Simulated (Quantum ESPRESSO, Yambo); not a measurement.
# Quasiparticle gap of Mg2Ge (Fm-3m) in Yambo, part 2 of 3

Aim: the G0W0 gap of Mg2Ge (Fm-3m) on PBE, step by step.

Quantum ESPRESSO 7.5 and Yambo 5.3.0; PBE and many-body steps on it, plane waves. Known limits of the many-body steps: not at the basis limit; exchange with frozen shells missing; no spin-orbit coupling; coarse k mesh.

So far. Step 2 (Ground state): The gap is indirect, with the least direct gap 0.91 eV higher. Step 3 (Bands along the symmetry lines): The gap is 0.132 eV, as in the run before at this level.

The database entry behind the starting cell differs from later determinations by our own check (0.1 to 0.3 % short, probably kX units), so it need not match the best structure at ambient conditions.

## 4. Empty states on the mesh, 4×4×4 mesh, 47 bands

Level of this step: DFT, PBE, plane waves, norm-conserving pseudopotentials (Quantum ESPRESSO).

The sums over transitions need many empty states on a uniform mesh; this step solves for them.

Contents of pw.in:

```
&control
  calculation = 'nscf'
  prefix = 'x'
  outdir = 'o'
  pseudo_dir = 'pseudo'
/
&system
  ibrav = 0
  nat = 3
  ntyp = 2
  ecutwfc = 76.0
  nbnd = 47
  force_symmorphic = .true.
/
&electrons
  conv_thr = 1e-9
  electron_maxstep = 80
  diago_full_acc = .true.
  diago_thr_init = 5e-6
/
ATOMIC_SPECIES
  Mg 24.305 Mg.upf
  Ge 72.63 Ge.upf
CELL_PARAMETERS angstrom
  0.0000000000 3.1890000000 3.1890000000
  3.1890000000 0.0000000000 3.1890000000
  3.1890000000 3.1890000000 -0.0000000000
ATOMIC_POSITIONS crystal
  Mg 0.2500000000 0.2500000000 0.2500000000
  Mg 0.7500000000 0.7500000000 0.7500000000
  Ge 0.0000000000 0.0000000000 0.0000000000
K_POINTS automatic
  4 4 4 0 0 0
```

Command:

```
$ OMP_NUM_THREADS=1 mpirun -n 4 pw.x -nk 4 -in pw.in > pw.out
```

The log of the run:

```text
[banner, memory and clock lines left out]
Program PWSCF v.7.5 starts

     Atomic positions and unit cell read from directory:
     o/x.save/

     Message from routine setup:
     using ibrav=0 with symmetry is DISCOURAGED, use correct ibrav instead

     G-vector sticks info

     bravais-lattice index     =            0
     lattice parameter (alat)  =       8.5225  a.u.
     unit-cell volume          =     437.7137 (a.u.)^3
     number of atoms/cell      =            3
     number of atomic types    =            2
     number of electrons       =        34.00
     number of Kohn-Sham states=           47
     kinetic-energy cutoff     =      76.0000  Ry
     charge density cutoff     =     304.0000  Ry
     Exchange-correlation= PBE
                           (   1   4   3   4   0   0   0)

     celldm(1)=   8.522527  celldm(2)=   0.000000  celldm(3)=   0.000000
     celldm(4)=   0.000000  celldm(5)=   0.000000  celldm(6)=   0.000000

     crystal axes: (cart. coord. in units of alat)
               a(1) = (   0.000000   0.707107   0.707107 )
               a(2) = (   0.707107   0.000000   0.707107 )
               a(3) = (   0.707107   0.707107  -0.000000 )

     reciprocal axes: (cart. coord. in units 2 pi/alat)
               b(1) = ( -0.707107  0.707107  0.707107 )
               b(2) = (  0.707107 -0.707107  0.707107 )
               b(3) = (  0.707107  0.707107 -0.707107 )
     Pseudo is Norm-conserving, Zval = 10.0
     Generated using ONCVPSP code by D. R. Hamann
     Using radial grid of 1510 points,  4 beta functions with:
     Pseudo is Norm-conserving + core correction, Zval = 14.0
     Generated using ONCVPSP code by D. R. Hamann
     Using radial grid of 1560 points,  6 beta functions with:
     Mg               10.00    24.30500     Mg( 1.00)
     Ge               14.00    72.63000     Ge( 1.00)

     48 Sym. Ops., with inversion, found

   Cartesian axes

     site n.     atom                  positions (alat units)
         1        Mg     tau(   1) = (   0.3535534   0.3535534   0.3535534  )
         2        Mg     tau(   2) = (   1.0606602   1.0606602   1.0606602  )
         3        Ge     tau(   3) = (   0.0000000   0.0000000   0.0000000  )

     number of k points=     8
                       cart. coord. in units 2pi/alat
        k(    1) = (   0.0000000   0.0000000   0.0000000), wk =   0.0312500
        k(    2) = (   0.1767767   0.1767767  -0.1767767), wk =   0.2500000
        k(    3) = (  -0.3535534  -0.3535534   0.3535534), wk =   0.1250000
[...]
k(    7) = (  -0.7071068   0.0000000   0.0000000), wk =   0.0937500
        k(    8) = (  -0.7071068   0.3535534   0.0000000), wk =   0.1875000

     Dense  grid:    39189 G-vectors     FFT dimensions: (  48,  48,  48)

     The potential is recalculated from file :
     o/x.save/charge-density

     Starting wfcs are   19 randomized atomic wfcs +   28 random wfcs

     Band Structure Calculation

     End of band structure calculation

          k = 0.0000 0.0000 0.0000 (  4909 PWs)   bands (ev):

   -68.9067 -68.9038 -35.6818 -35.6818 -35.6818 -35.6680 -35.6680 -35.6680
   -16.4559 -16.4559 -16.4559 -16.4360 -16.4360  -2.5149   7.2526   7.2526
     7.2526   8.2943  10.0607  10.0607  10.0607  13.3779  13.3779  13.4079
[...]
33.1160  35.3043  35.3043  35.3043  36.9652  36.9829  36.9829

          k = 0.1768 0.1768-0.1768 (  4873 PWs)   bands (ev):

[...]
32.4421  32.4421  32.9999  33.2890  33.2890  34.8487  34.9289

          k =-0.3536-0.3536 0.3536 (  4910 PWs)   bands (ev):

[...]
16.1055  16.1055  17.3015  21.0757  23.0705  23.0705  23.1715  23.1715
    23.2625  25.6211  26.7473  27.4521  27.4521  28.3464  28.3464  29.9207
    30.2443  30.2443  31.5514  31.5514  32.3391  32.7633  35.0388

          k = 0.3536 0.0000 0.0000 (  4865 PWs)   bands (ev):

     [... further k-points ...]

     highest occupied, lowest unoccupied level (ev):     7.2526    7.3845

     XML data file, pseudopotentials, collected wavefunctions
```

The job ended after 3.5 s (4 MPI ranks of Arm Neoverse V1, shared host; peak memory 0.26 GiB; 14 s of CPU time).

This step gave:

| Item | Value |
| --- | --- |
| gap | 0.1319 eV |
| k of the valence top | 0, 0, 0 |
| k of the conduction bottom | 0, -0.5, -0.5 |
| least direct gap | 1.042 eV |
| k points computed | 8 |
| lowest point of the top converged band, above the valence top | 27.42 eV |

On this mesh the gap is 0.132 eV.

## 5. Conversion and set-up

This step: Yambo 5.3.0; conversion and set-up on PBE, plane waves, norm-conserving pseudopotentials.

The states are converted to the many-body program's format and the q mesh is built.

Command:

```
$ (cd o/x.save; p2y > p2y.log; mv SAVE ../..); yambo > setup.log
```

The log of the run:

```text
 Yambo, version 5.3.0

 [02] CORE Variables Setup
 =========================

  [02.01] Unit cells
  ==================

  Cell kind             :  FCC
  Atoms in the cell     :  Mg  Ge
  number of Mg atoms    :  2
  number of Ge atoms    :  1

  List of atomic masses
  Mass of Mg    :  24.30500
  Mass of Ge    :  72.63000

  List of atomic coordinates    : [cc]
  Mg1       :  3.013168  3.013168  3.013168  order 1
  Mg2       :  9.039505  9.039505  9.039505  order 2
  Ge1       :  0.000000  0.000000  0.000000  order 3

  Alat factors          :  6.026337  6.026337  6.026337 [a.u.]
  Direct lattice volume :  437.7137 [a.u.]
  Direct lattice vectors:  A[ 1 ]  A[ 2 ]  A[ 3 ]
   A[ 1 ]:  0.000000  1.000000  1.000000  [iru]
   0.000000  6.026337  6.026337  [cc]
   A[ 2 ]:  1.000000  0.000000  1.000000  [iru]
   6.026337  0.000000  6.026337  [cc]
   A[ 3 ]:  1.000000  1.000000 -0.000000  [iru]
   6.026337  6.026337 -0.000000  [cc]

  Recip. lattice volume :  0.566695 [a.u.]
  Recip. lattice vectors:  B[ 1 ]  B[ 2 ]  B[ 3 ]
   B[ 1 ]: -0.500000  0.500000  0.500000  [iku]
  -0.521311  0.521311  0.521311  [cc]
   B[ 2 ]:  0.500000 -0.500000  0.500000  [iku]
   0.521311 -0.521311  0.521311  [cc]
   B[ 3 ]:  0.500000  0.500000 -0.500000  [iku]
   0.521311  0.521311 -0.521311  [cc]

  [02.02] Symmetries
  ==================

  Inversion symmetry    : yes
  Spatial inversion     : yes
  Inversion index       :  25
  K-space Time-reversal : no
  Magnetic symmetries   : no
  Group table correct   : yes
  Symmetries units      :  [cc]

   [S  1]:   1.0000      0.34643E-16  0.34643E-16  0.34643E-16   1.0000     -0.34643E-16 -0.34643E-16 -0.34643E-16   1.0000
   [S  2]:  -1.0000     -0.34643E-16  0.34643E-16 -0.34643E-16  -1.0000     -0.34643E-16  0.34643E-16  0.34643E-16   1.0000
   [S  3]:  -1.0000      0.34643E-16 -0.34643E-16 -0.34643E-16   1.0000      0.34643E-16  0.34643E-16 -0.34643E-16  -1.0000
[...]
[... 36 further rows ...]
   [S 47]:  0.34643E-16   1.0000     -0.34643E-16 -0.34643E-16  0.34643E-16  -1.0000       1.0000     -0.34643E-16  0.34643E-16
   [S 48]:  0.34643E-16  -1.0000      0.34643E-16 -0.34643E-16 -0.34643E-16   1.0000       1.0000      0.34643E-16 -0.34643E-16

  [02.03] Reciprocal space
  ========================

  nG shells         :   375
  nG charge         :   39189
  nG WFs            :   5904
  nC WFs            :   4916
  G-vecs. in first 37 shells:  [ Number ]
     1    9   15   27   51   59   65   89  113
    137   169   181   229   259   283   307   331   339
    387   411   459   531   537   561   609   645   701
[...]
1139
  ...
  Shell energy in first 37 shells:  [ mHa ]
[...]
6930.00      7065.88      7609.41      8017.06      8696.47      9104.12      9240.00      9783.53      10191.2
[...]
K/Q-points units:
  rlu = crystal or reduced units; cc = cartesian coordinates; iku = interal k-units

  K [1]          [rlu]:  0.000000  0.000000  0.000000
         WF components:   4909
  K [2]          [rlu]: -0.90851E-17  0.47927E-17  0.25000
         WF components:   4873
  K [3]          [rlu]:  0.15901E-16  0.15901E-16 -0.50000
         WF components:   4910
  K [4]          [rlu]: -0.10433E-16  0.25000      0.25000
         WF components:   4865
  K [5]          [rlu]:  0.23852E-16  0.25000     -0.50000
         WF components:   4893
  [... 2 further k-points ...]
  K [8]          [rlu]:  0.250000 -0.500000 -0.250000
         WF components:   4916

  [02.05] Energies & Occupations
  ==============================

  [X] === General ===
  [X] Electronic Temperature                        :  0.000000  0.000000 [eV K]
  [X] Bosonic    Temperature                        :  0.000000  0.000000 [eV K]
  [X] Finite Temperature mode                       : no
  [X] El. density                                   :  0.52419E+24 [cm-3]
  [X] Fermi Level                                   :  7.252643 [eV]

  [X] === Gaps and Widths ===
  [X] Conduction Band Min                           :  0.131851 [eV]
  [X] Valence Band Max                              :  0.000000 [eV]
  [X] Filled Bands                                  :  17
  [X] Empty Bands                                   :   18   47
  [X] Direct Gap                                    :  1.041697 [eV]
  [X] Direct Gap localized at k                     :  1
  [X] Indirect Gap                                  :  0.131851 [eV]
  [X] Indirect Gap between kpts                     :   1   7
  [X] Last valence band width                       :  2.718663 [eV]
  [X] 1st conduction band width                     :  2.647156 [eV]

  E @ K [1]:  [eV]
  -76.15933 -76.15643 -42.93439 -42.93439 -42.93439 -42.92063 -42.92063 -42.92063
   -23.7086     -23.7086     -23.7086     -23.6887     -23.6887     -9.76757    -0.527179E-6 -0.209659E-6
   0.000000  1.041697  2.808046  2.808046  2.808048  6.125255  6.125256  6.155227
[...]
occ @ K [1]
[...]
E @ K [2]:  [eV]
[...]
occ @ K [2]
[...]
E @ K [3]:  [eV]
[...]
occ @ K [3]
[...]
E @ K [4]:  [eV]
[...]
occ @ K [4]
[...]
E @ K [5]:  [eV]
[...]
occ @ K [5]
[...]
[... 2 further k-points ...]
  E @ K [8]:  [eV]
[...]
occ @ K [8]
[...]
0.000000  0.000000  0.000000  0.000000  0.000000  0.000000  0.000000  0.000000
   0.000000  0.000000  0.000000  0.000000  0.000000  0.000000  0.000000  0.000000

 [03] Transferred momenta grid and indexing
 ==========================================

 IBZ Q-points                                      :   8
 BZ  Q-points                                      :   64

 K/Q-points units:
 rlu = crystal or reduced units; cc = cartesian coordinates; iku = interal k-units

 Q [1]          [rlu]:  0.000000  0.000000  0.000000
 Q [2]          [rlu]: -0.35706E-16 -0.79505E-17  0.25000
 Q [3]          [rlu]:  0.15901E-16  0.15901E-16 -0.50000
[...]
Q [7]          [rlu]:  0.20865E-16 -0.50000     -0.50000
 Q [8]          [rlu]:  0.250000 -0.500000 -0.250000

  [03.01] X indexes
  =================

   [03.01.01] Sigma indexes
   ========================

 [06] Game Over & Game summary
```

(Continued in part 3 of 3.)

[Paths, hosts, dates, memory and timing lines, banners, echoed tables and standing remarks are left out of the program output.]

[Logs are printed without paths, hosts, clocks, repeated set-up lines and the standing remarks that a program may print on its own settings, such as how far it seeks lower states.]

[Runs of the session that timed out or met a known fault of the program may be left out.]

[Hosts, paths, dates, database ids (printed as entryN), source tags and the programs' standing remarks are cut or masked in the printed files.]
